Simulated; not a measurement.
## Collinear magnetic orders of CrI2

A self-consistent run ends on one state, which hangs on the start. Several orders of CrI2 are therefore started and their energies compared.

Calculated with an electronic-structure code; PBEsol with U = 3.5 eV on Cr d; plane-wave spin-polarised DFT, collinear, default PAW files, self-consistent single point.

**1. The starting structure**

Symmetry: Cmc2_1, No. 36, orthorhombic system. The conventional cell has a = 3.951 Å, b = 8.042 Å, c = 14.657 Å, α = 90.00°, β = 90.00°, γ = 90.00°. Cr has 5 I at 2.73 to 3.48 Å nearest. Nearest to I lie 2 Cr at 2.73 Å. Nearest to I lie 3 Cr at 2.73 to 3.48 Å. Farther neighbours and most contacts between anions are not listed.

Structure file:

```cif
data_structure
_symmetry_space_group_name_H-M 'Cmc2_1'
_symmetry_Int_Tables_number 36
_cell_length_a 3.9512
_cell_length_b 8.0419
_cell_length_c 14.6575
_cell_angle_alpha 90.000
_cell_angle_beta 90.000
_cell_angle_gamma 90.000
_cell_volume 465.74
loop_
_atom_site_label
_atom_site_type_symbol
_atom_site_symmetry_multiplicity
_atom_site_Wyckoff_symbol
_atom_site_fract_x
_atom_site_fract_y
_atom_site_fract_z
_atom_site_occupancy
Cr1 Cr 4 a 0.00000 0.20465 0.87641 1
I1 I 4 a 0.50000 0.29110 0.75659 1
I2 I 4 a 0.00000 0.41319 0.48799 1
```

**2. Order 1, typed as ferro ++**

A self-consistent run from these starting moments shows which magnetic state they lead to.

All moments start parallel, the simplest order.

input.yaml

```yaml
crystal:
  lattice:
    - [1.975581, -4.020933, 0.0]
    - [1.975581, 4.020933, 0.0]
    - [0.0, 0.0, 14.657472]
  atoms:
    - { symbol: Cr, position: [0.795347, 0.204653, 0.123586], spin: 3.0 }
    - { symbol: Cr, position: [0.204653, 0.795347, 0.623586], spin: 3.0 }
    - { symbol: I, position: [0.208901, 0.791099, 0.243408] }
    - { symbol: I, position: [0.791099, 0.208901, 0.743408] }
    - { symbol: I, position: [0.586805, 0.413195, 0.512006] }
    - { symbol: I, position: [0.413195, 0.586805, 0.012006] }
magnetization:
  spin_polarized: true
kpoints:
  mp_grid: { grid: [10, 10, 2] }
hamiltonian:
  xc: pbesol
  hubbard:
    sites: [{ species: Cr, l: d, u_eff: 3.5 }]
    projectors: ortho-atomic
scf:
  occupations: { method: fermi_dirac, width: 0.05 }
checkpoint:
  write: ground.run
  compress: false
  write_wavefunctions: false
  write_every: 100000
```

On the command line:

```console
dft run input.yaml --threads 4 --pin off --max-ram 15360MiB --backend cpu --events-out ev --progress --plain --runs-dir out
```

Numbers of over 12 decimals in the logs are rounded to 6 here.

Log:

```text
Engine: dft, aarch64-unknown-linux-gnu
Pseudopotentials: kind: paw
Pseudopotential: Cr, paw, valence charge 14, recommended cutoff 420 eV (normal), Cr.paw
Pseudopotential: I, paw, valence charge 17, recommended cutoff 420 eV (normal), I.paw
Functional definition: PBEsol
  exchange = pbesol_x
  correlation = pbesol_c
Crystal: 6 atoms, lattice volume = 232.869 Å³
Basis set: ecut = 420 eV, 4587 PW (Γ)
Bands: 62, of which v1, the nominal top of the filled ones, is band 48 counted from 1 (47 counted from 0)
Symmetry: 4 space group operations
Space group: Cmc21 (ITA 36), of the structure as read, at distance tolerance 6.2e-5 Å
Magnetic group: BNS 36.172 (UNI 270), of the structure as read, at distance tolerance 6.2e-5 Å
k-points: 62 of 200
Non-local potential: Cr, projectors of the file, l = 0: 3, l = 1: 2, l = 2: 3, l = 3: 1
Non-local potential: I, projectors of the file, l = 0: 2, l = 1: 2, l = 2: 2, l = 3: 2
PAW form: soft (Blöchl's): semilocal exchange-correlation on the pseudo side does not see the compensation charge
PAW frozen core: Cr, regenerated for the run's functional, and the local potential with it (the file was generated under x = pbe(κ = 0.804, μ = 0.219515), c = pbe(β = 0.066725))
PAW frozen core: I, regenerated for the run's functional, and the local potential with it (the file was generated under x = pbe(κ = 0.804, μ = 0.219515), c = pbe(β = 0.066725))
PAW one-centre angular grid: Cr, 590 points (default); XC on 64 Gauss nodes
PAW one-centre angular grid: I, 590 points (default); XC on 64 Gauss nodes
Initial density: superposition of atomic densities (chi_scale 0.1, normalization cell, long waves kept (reshape's long-wave potential 0.14 eV rms))
Starting moments: Σ|m| = 6 μB on 2 of 6 sites
Initial wavefunctions: pseudopotential atomic-orbital guess
Functional: x = pbesol(κ = 0.804, μ = 0.123457), c = pbesol(β = 0.046)
SCF iter   1: F=—  HF=-36425.470584 eV  |F-HF|=—  |Δ(HF+E_count)|=         —  Δρ=4.32e-2 (↑4.32e-2 ↓2.14e-2)  dr2=8.57e0  dr2_m=1.73e0  M=8.000 μB ∫|m|=9.209 μB  β_m=1.00  ethr=3.10e-3  ⟨swp⟩=7.8  Hψ=31892  notcnv=0  defer=113
preconditioner: auto → Resta (q_TF=auto, 2.354 Å⁻¹)  ε∞=4.3  [insulator: Δε(μ)=0.259 eV  Ē_g=8.412 eV  σ=0.050 eV  W_gap=0.83  n_scr=56 (ndim 8)  ℏωp=15.4 eV  f_vac=0.167  D(μ)=0.15/eV (n_scr^D=0)  ε∞_Penn≈4.3]
spin=Collinear: Resta preconditioning applied to the charge; magnetization (m = ρ↑ − ρ↓) channel mixes plain (no charge-response kernel on spin).
SCF iter   2: F=—  HF=-36425.211467 eV  |F-HF|=—  |Δ(HF+E_count)|=   2.59e-1  Δρ=1.36e-2 (↑1.36e-2 ↓7.90e-3)  dr2=1.39e0  dr2_m=5.72e-2  M=8.000 μB ∫|m|=9.332 μB  β_m=1.00  ethr=3.10e-3  ⟨swp⟩=3.2  Hψ=13257  notcnv=0  defer=701
SCF iter   3: F=—  HF=-36425.736417 eV  |F-HF|=—  |Δ(HF+E_count)|=   5.25e-1  Δρ=7.00e-3 (↑7.00e-3 ↓5.40e-3)  dr2=3.54e-1  dr2_m=3.55e-3  M=8.000 μB ∫|m|=9.358 μB  β_m=1.00  ethr=1.44e-3  ⟨swp⟩=2.5  Hψ=9659  notcnv=0  defer=701
SCF iter   4: F=—  HF=-36425.991737 eV  |F-HF|=—  |Δ(HF+E_count)|=   2.55e-1  Δρ=2.50e-3 (↑2.50e-3 ↓1.77e-3)  dr2=2.29e-2  dr2_m=2.56e-3  M=8.000 μB ∫|m|=9.367 μB  β_m=1.00  ethr=3.69e-4  ⟨swp⟩=3.4  Hψ=12825  notcnv=0  defer=686
SCF iter   5: F=—  HF=-36426.151787 eV  |F-HF|=—  |Δ(HF+E_count)|=   1.60e-1  Δρ=1.64e-3 (↑1.64e-3 ↓5.64e-4)  dr2=1.55e-2  dr2_m=9.21e-4  M=8.000 μB ∫|m|=9.321 μB  β_m=0.30  ethr=2.38e-5  ⟨swp⟩=2.6  Hψ=14605  notcnv=0  defer=684
SCF iter   6: F=—  HF=-36426.246123 eV  |F-HF|=—  |Δ(HF+E_count)|=   9.43e-2  Δρ=7.75e-4 (↑7.75e-4 ↓4.50e-4)  dr2=3.81e-3  dr2_m=3.18e-4  M=8.000 μB ∫|m|=9.307 μB  β_m=0.30  ethr=1.61e-5  ⟨swp⟩=2.1  Hψ=9067  notcnv=0  defer=681
SCF iter   7: F=—  HF=-36426.298654 eV  |F-HF|=—  |Δ(HF+E_count)|=   5.25e-2  Δρ=1.58e-3 (↑1.58e-3 ↓7.42e-4)  dr2=1.58e-2  dr2_m=7.43e-4  M=8.000 μB ∫|m|=9.323 μB  β_m=1.00  ethr=3.97e-6  ⟨swp⟩=2.7  Hψ=14891  notcnv=0  defer=681
SCF iter   8: F=—  HF=-36426.319795 eV  |F-HF|=—  |Δ(HF+E_count)|=   2.11e-2  Δρ=5.72e-4 (↑5.72e-4 ↓3.63e-4)  dr2=2.47e-4  dr2_m=4.40e-4  M=8.000 μB ∫|m|=9.268 μB  β_m=0.30  ethr=3.97e-6  ⟨swp⟩=2.3  Hψ=12227  notcnv=0  defer=677
SCF iter   9: F=—  HF=-36426.335307 eV  |F-HF|=—  |Δ(HF+E_count)|=   1.55e-2  Δρ=8.60e-4 (↑8.60e-4 ↓2.14e-4)  dr2=1.53e-3  dr2_m=5.98e-4  M=8.000 μB ∫|m|=9.245 μB  β_m=0.30  ethr=2.57e-7  ⟨swp⟩=2.1  Hψ=12980  notcnv=0  defer=671
SCF iter  10: F=—  HF=-36426.343678 eV  |F-HF|=—  |Δ(HF+E_count)|=   8.37e-3  Δρ=6.23e-4 (↑6.23e-4 ↓2.17e-4)  dr2=6.71e-4  dr2_m=3.74e-4  M=8.000 μB ∫|m|=9.233 μB  β_m=0.30  ethr=2.57e-7  ⟨swp⟩=2.2  Hψ=12015  notcnv=0  defer=668
[...]
SCF iter  13: F=—  HF=-36426.352426 eV  |F-HF|=—  |Δ(HF+E_count)|=   1.48e-3  Δρ=2.47e-4 (↑2.19e-4 ↓2.47e-4)  dr2=3.05e-6  dr2_m=1.15e-4  M=8.000 μB ∫|m|=9.204 μB  β_m=0.30  ethr=1.30e-7  ⟨swp⟩=2.1  Hψ=11624  notcnv=0  defer=666
SCF iter  14: F=—  HF=-36426.353303 eV  |F-HF|=—  |Δ(HF+E_count)|=   8.77e-4  Δρ=2.70e-4 (↑2.70e-4 ↓1.96e-4)  dr2=2.51e-5  dr2_m=1.15e-4  M=8.000 μB ∫|m|=9.195 μB  β_m=0.30  ethr=3.17e-9  ⟨swp⟩=2.6  Hψ=13632  notcnv=0  defer=668
Mixer restart at iter 14: flushing history
spin-set hold released at iteration 14 (site moments contracting): the magnetisation degrees of freedom join the quasi-Newton model from the next iteration; the mixer history was flushed
SCF iter  15: F=—  HF=-36426.353861 eV  |F-HF|=—  |Δ(HF+E_count)|=   5.57e-4  Δρ=2.79e-4 (↑2.79e-4 ↓1.57e-4)  dr2=6.15e-5  dr2_m=1.01e-4  M=8.000 μB ∫|m|=9.188 μB  β_m=0.52  ethr=3.17e-9  ⟨swp⟩=2.9  Hψ=13327  notcnv=0  defer=668
SCF iter  16: F=—  HF=-36426.354772 eV  |F-HF|=—  |Δ(HF+E_count)|=   9.12e-4  Δρ=1.08e-4 (↑1.08e-4 ↓8.97e-5)  dr2=2.53e-5  dr2_m=1.06e-5  M=8.000 μB ∫|m|=9.165 μB  β_m=0.60  ethr=3.17e-9  ⟨swp⟩=4.0  Hψ=17255  notcnv=0  defer=668
SCF iter  17: F=—  HF=-36426.354824 eV  |F-HF|=—  |Δ(HF+E_count)|=   5.13e-5  Δρ=9.54e-5 (↑9.54e-5 ↓2.77e-5)  dr2=1.83e-5  dr2_m=7.52e-6  M=8.000 μB ∫|m|=9.156 μB  β_m=0.65  ethr=3.17e-9  ⟨swp⟩=2.9  Hψ=13560  notcnv=0  defer=668
SCF iter  18: F=—  HF=-36426.354830 eV  |F-HF|=—  |Δ(HF+E_count)|=   6.38e-6  Δρ=1.75e-5 (↑1.75e-5 ↓1.65e-5)  dr2=2.14e-7  dr2_m=5.66e-7  M=8.000 μB ∫|m|=9.154 μB  β_m=0.83  ethr=3.17e-9  ⟨swp⟩=2.6  Hψ=13203  notcnv=0  defer=668
iter 19 met the thresholds in force, and the SCF goes on: an eigenvalue changes by 0.55 meV, over its tolerance of 0.50 meV (output.eigenvalues, Limitations)
SCF iter  19: F=-36426.354832 eV  HF=-36426.354832 eV  |F-HF|=1.88e-8  |Δ(HF+E_count)|=   1.46e-6  Δρ=4.41e-6 (↑4.41e-6 ↓2.74e-6)  dr2=2.12e-8  dr2_m=2.46e-8  M=8.000 μB ∫|m|=9.152 μB  β_m=0.89  ethr=1.04e-10  ⟨swp⟩=3.6  Hψ=17488  notcnv=0
SCF iter  20: F=-36426.354832 eV  HF=-36426.354832 eV  |F-HF|=3.16e-9  |Δ(HF+E_count)|=   4.38e-8  Δρ=1.20e-6 (↑1.20e-6 ↓3.58e-7)  dr2=7.09e-9  dr2_m=6.95e-10  M=8.000 μB ∫|m|=9.152 μB  ethr=2.21e-11  ⟨swp⟩=1.0  Hψ=22033  notcnv=0
SCF 1 converged in 20 iterations: F = -36426.354832 eV  dr2 = 7.09e-9
  greatest PAW one-centre occupation: 1.000 electrons in one spin orbital (limit 2), on the Cr atom at site 1 (counted from 0), in its partial waves of l = 0
SCF converged after 20 iterations
an eigenvalue changed by more than its tolerance at an iteration that met the thresholds in force, so the SCF went on 1 time: the last check found none over its tolerance
Magnetization: 8.0000 μB (52.0000 up, 44.0000 down)
Absolute magnetization: 9.1545 μB (∫|ρ↑−ρ↓|, with the PAW one-centre terms)
Spin contamination: 0.2417 ħ² per cell (⟨S²⟩ above its minimum at these occupations)
Per-site moments (μB) at R_I (Å): [(3.772119, 1.127473), (3.772119, 1.127473), (-0.093260, 1.127473), (-0.093260, 1.127473), (-0.088842, 1.127860), (-0.088842, 1.127860)]
Free energy (F): -36426.354832 eV
Harris-Foulkes:  -36426.354832 eV  (|F-HF|=3.16e-9)
Internal energy: -36426.354831 eV  (E = F + TS)
E sigma→0 (E₀):  -36426.354831 eV
Entropy (-TS):   -0.000001 eV (-0.000 meV/atom)
Fermi energy:    5.151040 eV
--- Per-component energies (eV) ---
  E_band       = -2264.451647
  E_kinetic    = 1436.696507
  E_local      = -14108.820401  (includes V_loc(G=0)·N_el)
  E_nonlocal   = -179.140833
  E_hartree    = 6810.080366
  E_xc         = -777.726248
  E_vxc        = -857.874544  (∫ρ·V_xc dr)
  E_hubbard    = 1.933498  (on-site DFT+U / exact-exchange correction)
  E_vhub       = -12.735770  (the Hubbard potential's part of the band-sum identity)
  E_paw        = -21292.788882  (= ΣΔE_a)
  E_vpaw       = -2162.742528  (= ΣTr[D̂ρ^β])
  E_aug_tail   = 0.000770  (compensation charges beyond the density's cutoff)
  E_ewald      = -8318.558175
  E_core_change = 1.968567  (= ΣΔE_core)
  E_smearing   = -0.000001  (= −TS)
  E_closure    = 0.000000  (closes the sum)
  Σ components = -36426.354832   (vs F -36426.354832, Δ=0.00e0)
Occupation matrices written to <dir>
```

The job ended after 89 s (4 threads of Arm Neoverse V1, shared host; peak memory 1.7 GiB).

Reading the cycles: dr2 is the Hartree energy of the density residual (eV), the measure of convergence; HF is the Harris–Foulkes estimate of the energy, which meets the free energy F at convergence.

Site moment by atom:

```tsv
atom	site moment (μB)
Cr1	3.77
Cr2	3.77
I3	-0.09
I4	-0.09
I5	-0.09
I6	-0.09
```

The run ends ferromagnetic, with moments up to 3.77 μB.

**3. Order 2, typed as antiferro q=(0,1/2,0) +−+−**

Wavevectors q are in fractions of the reciprocal vectors of the first cell as typed.

Now an order with opposed moments, at the same cutoff and smearing.

The shells start from the occupation matrices of the lowest run so far, in the hope that the orders share one orbital state.

The cell is doubled to 12 atoms to hold this order.

input.yaml

```yaml
crystal:
  lattice:
    - [1.975581, -4.020933, 0.0]
    - [3.951162, 8.041866, 0.0]
    - [0.0, 0.0, 14.657472]
  atoms:
    - { symbol: Cr, position: [0.795347, 0.1023265, 0.123586], spin: 3.0 }
    - { symbol: Cr, position: [0.795347, 0.6023265, 0.123586], spin: -3.0 }
    - { symbol: Cr, position: [0.204653, 0.3976735, 0.623586], spin: 3.0 }
    - { symbol: Cr, position: [0.204653, 0.8976735, 0.623586], spin: -3.0 }
    - { symbol: I, position: [0.208901, 0.3955495, 0.243408] }
    - { symbol: I, position: [0.208901, 0.8955495, 0.243408] }
    - { symbol: I, position: [0.791099, 0.1044505, 0.743408] }
    - { symbol: I, position: [0.791099, 0.6044505, 0.743408] }
    - { symbol: I, position: [0.586805, 0.2065975, 0.512006] }
    - { symbol: I, position: [0.586805, 0.7065975, 0.512006] }
    - { symbol: I, position: [0.413195, 0.2934025, 0.012006] }
    - { symbol: I, position: [0.413195, 0.7934025, 0.012006] }
magnetization:
  spin_polarized: true
kpoints:
  mp_grid: { grid: [10, 5, 2] }
hamiltonian:
  xc: pbesol
  hubbard:
    occupation_matrices:
      a0_more:
        matrix:
          - [0.994, 0.0, 0.002, -0.0007, 0.0]
          - [0.0, 0.5638, 0.0, 0.0, 0.2063]
          - [0.002, 0.0, 0.9905, 0.0048, 0.0]
          - [-0.0007, 0.0, 0.0048, 0.9895, 0.0]
          - [0.0, 0.2063, 0.0, 0.0, 0.8971]
      a0_less:
        matrix:
          - [0.0314, 0.0, -0.0047, -0.0028, 0.0]
          - [0.0, 0.1465, 0.0, 0.0, -0.0572]
          - [-0.0047, 0.0, 0.0349, -0.0058, 0.0]
          - [-0.0028, 0.0, -0.0058, 0.0395, 0.0]
          - [0.0, -0.0572, 0.0, 0.0, 0.0564]
      a1_more:
        matrix:
          - [0.994, 0.0, -0.002, -0.0007, 0.0]
          - [0.0, 0.5638, 0.0, 0.0, -0.2063]
          - [-0.002, 0.0, 0.9905, -0.0048, 0.0]
          - [-0.0007, 0.0, -0.0048, 0.9895, 0.0]
          - [0.0, -0.2063, 0.0, 0.0, 0.8971]
      a1_less:
        matrix:
          - [0.0314, 0.0, 0.0047, -0.0028, 0.0]
          - [0.0, 0.1465, 0.0, 0.0, 0.0572]
          - [0.0047, 0.0, 0.0349, 0.0058, 0.0]
          - [-0.0028, 0.0, 0.0058, 0.0395, 0.0]
          - [0.0, 0.0572, 0.0, 0.0, 0.0564]
    sites:
      - { site: 0, l: d, u_eff: 3.5, starting_ns: [{ spin: up, occupation_matrix: a0_more }, { spin: down, occupation_matrix: a0_less }] }
      - { site: 1, l: d, u_eff: 3.5, starting_ns: [{ spin: up, occupation_matrix: a0_less }, { spin: down, occupation_matrix: a0_more }] }
      - { site: 2, l: d, u_eff: 3.5, starting_ns: [{ spin: up, occupation_matrix: a1_more }, { spin: down, occupation_matrix: a1_less }] }
      - { site: 3, l: d, u_eff: 3.5, starting_ns: [{ spin: up, occupation_matrix: a1_less }, { spin: down, occupation_matrix: a1_more }] }
    projectors: ortho-atomic
scf:
  occupations: { method: fermi_dirac, width: 0.05 }
  lower_state_search: "off"
checkpoint:
  write: ground.run
  compress: false
  write_wavefunctions: false
  write_every: 100000
```

Log:

```text
[...]
Crystal: 12 atoms, lattice volume = 465.737 Å³
Basis set: ecut = 420 eV, 9115 PW (Γ)
Bands: 123, of which v1, the nominal top of the filled ones, is band 96 counted from 1 (95 counted from 0)
Symmetry: 2 space group operations
[...]
k-points: 52 of 100
[...]
Starting moments: Σ|m| = 12 μB on 4 of 12 sites
Starting magnetic order: antiferromagnet; a translation exchanges its spin sublattices: spin-degenerate at every k-point
[...]
SCF iter   1: F=—  HF=-72852.464202 eV  |F-HF|=—  |Δ(HF+E_count)|=         —  Δρ=3.06e-2 (↑3.06e-2 ↓3.06e-2)  dr2=1.17e1  dr2_m=2.89e0  M=0.000 μB ∫|m|=17.478 μB  β_m=1.00  ethr=3.10e-3  ⟨swp⟩=6.5  Hψ=25425  notcnv=0  defer=288
[...]
SCF iter  13: F=-72852.666453 eV  HF=-72852.666453 eV  |F-HF|=6.08e-8  |Δ(HF+E_count)|=   6.86e-7  Δρ=1.60e-6 (↑1.60e-6 ↓1.60e-6)  dr2=4.76e-8  dr2_m=3.82e-9  M=0.000 μB ∫|m|=17.946 μB  ethr=5.21e-11  ⟨swp⟩=3.0  Hψ=13519  notcnv=0
SCF 1 converged in 13 iterations: F = -72852.666453 eV  dr2 = 4.76e-8
[...]
SCF converged after 13 iterations
Magnetization: 0.0000 μB (96.0000 up, 96.0000 down)
Absolute magnetization: 17.9425 μB (∫|ρ↑−ρ↓|, with the PAW one-centre terms)
[...]
Per-site moments (μB) at R_I (Å): [(3.754462, 1.127473), (-3.754462, 1.127473), (3.754462, 1.127473), (-3.754462, 1.127473), (-0.00380837, 1.127473), (0.00380837, 1.127473), (-0.00380837, 1.127473), (0.00380837, 1.127473), (0.00512872, 1.127860), (-0.00512872, 1.127860), (0.00512872, 1.127860), (-0.00512872, 1.127860)]
Free energy (F): -72852.666453 eV
[...]
Internal energy: -72852.666453 eV  (E = F + TS)
E sigma→0 (E₀):  -72852.666453 eV
Entropy (-TS):   -0.000000 eV (-0.000 meV/atom)
Fermi energy:    5.044383 eV
[...]
--- Specified on-site occupations, and those of the state reported ---
  electrons in the specified blocks: 18.9744 specified, 18.9836 found
  site 0 (l=d) ↑: largest change of an orbital's occupation 0.0033; electrons 4.4349 specified, 4.4318 found; spectral distance 0.0031
[...]
site 1 (l=d) ↓: largest change of an orbital's occupation 0.0033; electrons 4.4349 specified, 4.4318 found; spectral distance 0.0031
[...]
Occupation matrices written to <dir>
```

Wall time 2 min (4 threads); peak memory 4.3 GiB; 8.1 min of CPU time.

Site moment by atom:

```tsv
atom	site moment (μB)
Cr1	3.75
Cr2	-3.75
Cr3	3.75
Cr4	-3.75
I5	0.00
I6	0.00
I7	0.00
I8	0.00
I9	0.01
I10	-0.01
I11	0.01
I12	-0.01
```

The run ends antiferromagnetic, with moments up to 3.75 μB, 3.60 meV an atom above the first run in free energy.

**4. Run 3 (antiferro q=(1/2,1/2,0) +−+−)**

A self-consistent run from these starting moments shows which magnetic state they lead to.

The shells start from the occupation matrices of the lowest run so far, in the hope that the orders share one orbital state.

This order needs a doubled cell of 12 atoms.

This run holds the same structure in another cell (a 4.480 → 8.960 Å, b 8.960 → 3.951 Å, γ 127.7 → 63.8°).

input.yaml, the sections that differ from step 3:

```yaml
crystal:
  lattice:
    - [3.951162, -8.041866, 0.0]
    - [3.951162, 0.0, 0.0]
    - [0.0, 0.0, 14.657472]
  atoms:
    - { symbol: Cr, position: [0.295347, 0.204653, 0.123586], spin: 3.0 }
    - { symbol: Cr, position: [0.795347, 0.204653, 0.123586], spin: -3.0 }
    - { symbol: Cr, position: [0.704653, 0.795347, 0.623586], spin: 3.0 }
    - { symbol: Cr, position: [0.204653, 0.795347, 0.623586], spin: -3.0 }
    - { symbol: I, position: [0.708901, 0.791099, 0.243408] }
    - { symbol: I, position: [0.208901, 0.791099, 0.243408] }
    - { symbol: I, position: [0.291099, 0.208901, 0.743408] }
    - { symbol: I, position: [0.791099, 0.208901, 0.743408] }
    - { symbol: I, position: [0.086805, 0.413195, 0.512006] }
    - { symbol: I, position: [0.586805, 0.413195, 0.512006] }
    - { symbol: I, position: [0.913195, 0.586805, 0.012006] }
    - { symbol: I, position: [0.413195, 0.586805, 0.012006] }
kpoints:
  mp_grid: { grid: [5, 10, 2] }
# magnetization, hamiltonian, scf, checkpoint: as in step 3
```

Log:

```text
[...]
Crystal: 12 atoms, lattice volume = 465.737 Å³
Basis set: ecut = 420 eV, 9111 PW (Γ)
Bands: 123, of which v1, the nominal top of the filled ones, is band 96 counted from 1 (95 counted from 0)
Symmetry: 4 space group operations
[...]
k-points: 36 of 100
[...]
Starting moments: Σ|m| = 12 μB on 4 of 12 sites
[...]
Free energy (F): -72852.726191 eV
[...]
Internal energy: -72852.726191 eV  (E = F + TS)
E sigma→0 (E₀):  -72852.726191 eV
Entropy (-TS):   -0.000000 eV (-0.000 meV/atom)
Fermi energy:    5.032445 eV
[...]
--- Specified on-site occupations, and those of the state reported ---
  electrons in the specified blocks: 18.9744 specified, 18.9820 found
[...]
Occupation matrices written to <dir>
[key lines of the parts left out:]
SCF converged after 12 iterations
Magnetization: 0.0000 μB (96.0000 up, 96.0000 down)
```

Elapsed: 85 s, on 4 threads; peak memory 3.3 GiB.

Site moment by atom:

```tsv
atom	site moment (μB)
Cr1	3.77
Cr2	-3.77
Cr3	3.77
Cr4	-3.77
I5	0.10
I6	-0.10
I7	0.10
I8	-0.10
I9	0.10
I10	-0.10
I11	0.10
I12	-0.10
```

The run ends antiferromagnetic, with moments up to 3.77 μB, 1.38 meV an atom below the first run in free energy.

(Part 1 of 2 ends here.)

[Logs and program files are shortened in this print: banners, set-up blocks, solver, clock and traceback lines can be left out without a mark of their own.]

[Logs are printed without paths, hosts, clocks, repeated set-up lines and the standing remarks that a program may print on its own settings, such as how far it seeks lower states.]

[Hosts, paths, dates, database ids (printed as entryN), source tags and the programs' standing remarks are cut or masked in the printed files.]

[Where a cell is said to come from a database of computed structures, the database is the Materials Project.]
